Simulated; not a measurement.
## Electron–phonon scattering in YbAl3 (Pm-3m)

The structure is cubic, space group Pm-3m (No. 221). Conventional cell: a = 4.179 Å, b = 4.179 Å, c = 4.179 Å, α = 90.00°, β = 90.00°, γ = 90.00°. Yb has 12 Al at 2.96 Å nearest. Nearest to Al lie 8 Al at 2.96 Å and 4 Yb at 2.96 Å. Farther neighbours are not listed.

```
method                                          : DFT PBEsol, scalar-relativistic, plane waves, PAW
program                                         : unnamed code
settings of one run                             : cutoff 420 eV, 6×6×6 k-mesh, Methfessel-Paxton occupations, smearing width 0.2 eV, 12×12×12 scattering mesh, 2×2×2 q-mesh
cost                                            : 7 runs, 8.7 min in all on 4 threads of Arm Neoverse V2, shared host (the runs of this entry)
notes                                           : The program’s warnings: eigensolver not converged. By the run’s own test, which takes the component that moves most, the resistivity at 300 K moves by 9 % between its two finest scattering meshes, so it is not converged. In the run quoted no mode is imaginary at the wavevectors of the 2×2×2 mesh; wavevectors off that mesh are interpolated. Only scattering by harmonic phonons counts; impurities, grain boundaries and thermal expansion are left out. The 4f states of Yb are treated as bands, without U; where they hold local moments or sit near the Fermi level, these numbers describe another metal than the real one.
run                                             : PBEsol, q 2×2×2, k 6×6×6, scattering 12×12×12
coupling constant λ                             : 0.138
log mean phonon energy ħω_log                   : 20.2 meV
states at the Fermi level                       : 0.93 states/eV/spin/cell
resistivity at 300 K                            : 10.1 μΩ cm
Drude plasma energy                             : 4.25 eV
resistivity times mean free path                : 15.3 × 10⁻¹⁶ Ω m²
Hall coefficient at 300 K                       : -26 × 10⁻¹¹ m³/C
change between its two finest scattering meshes : λ 1308 %, resistivity at 300 K 9 %
time of that run                                : 3.2 min
```

On the last rung that gave a resistivity at the base settings (q 2×2×2, k 6×6×6, scattering 12×12×12), YbAl3 (Pm-3m) has λ = 0.14 and a phonon-limited resistivity of 10.1 μΩ cm at 300 K. The Sommerfeld coefficient follows from γ = (π²/3) k_B² N(E_F)(1 + λ) with both spins counted, 4.99 with the factor and 4.38 without (mJ/(mol K²), run with q 2×2×2, k 6×6×6, scattering 12×12×12).

[Logs are printed without paths, hosts, clocks, repeated set-up lines and the standing remarks that a program may print on its own settings, such as how far it seeks lower states.]

[Hosts, paths, dates, database ids (printed as entryN), source tags and the programs' standing remarks are cut or masked in the printed files.]
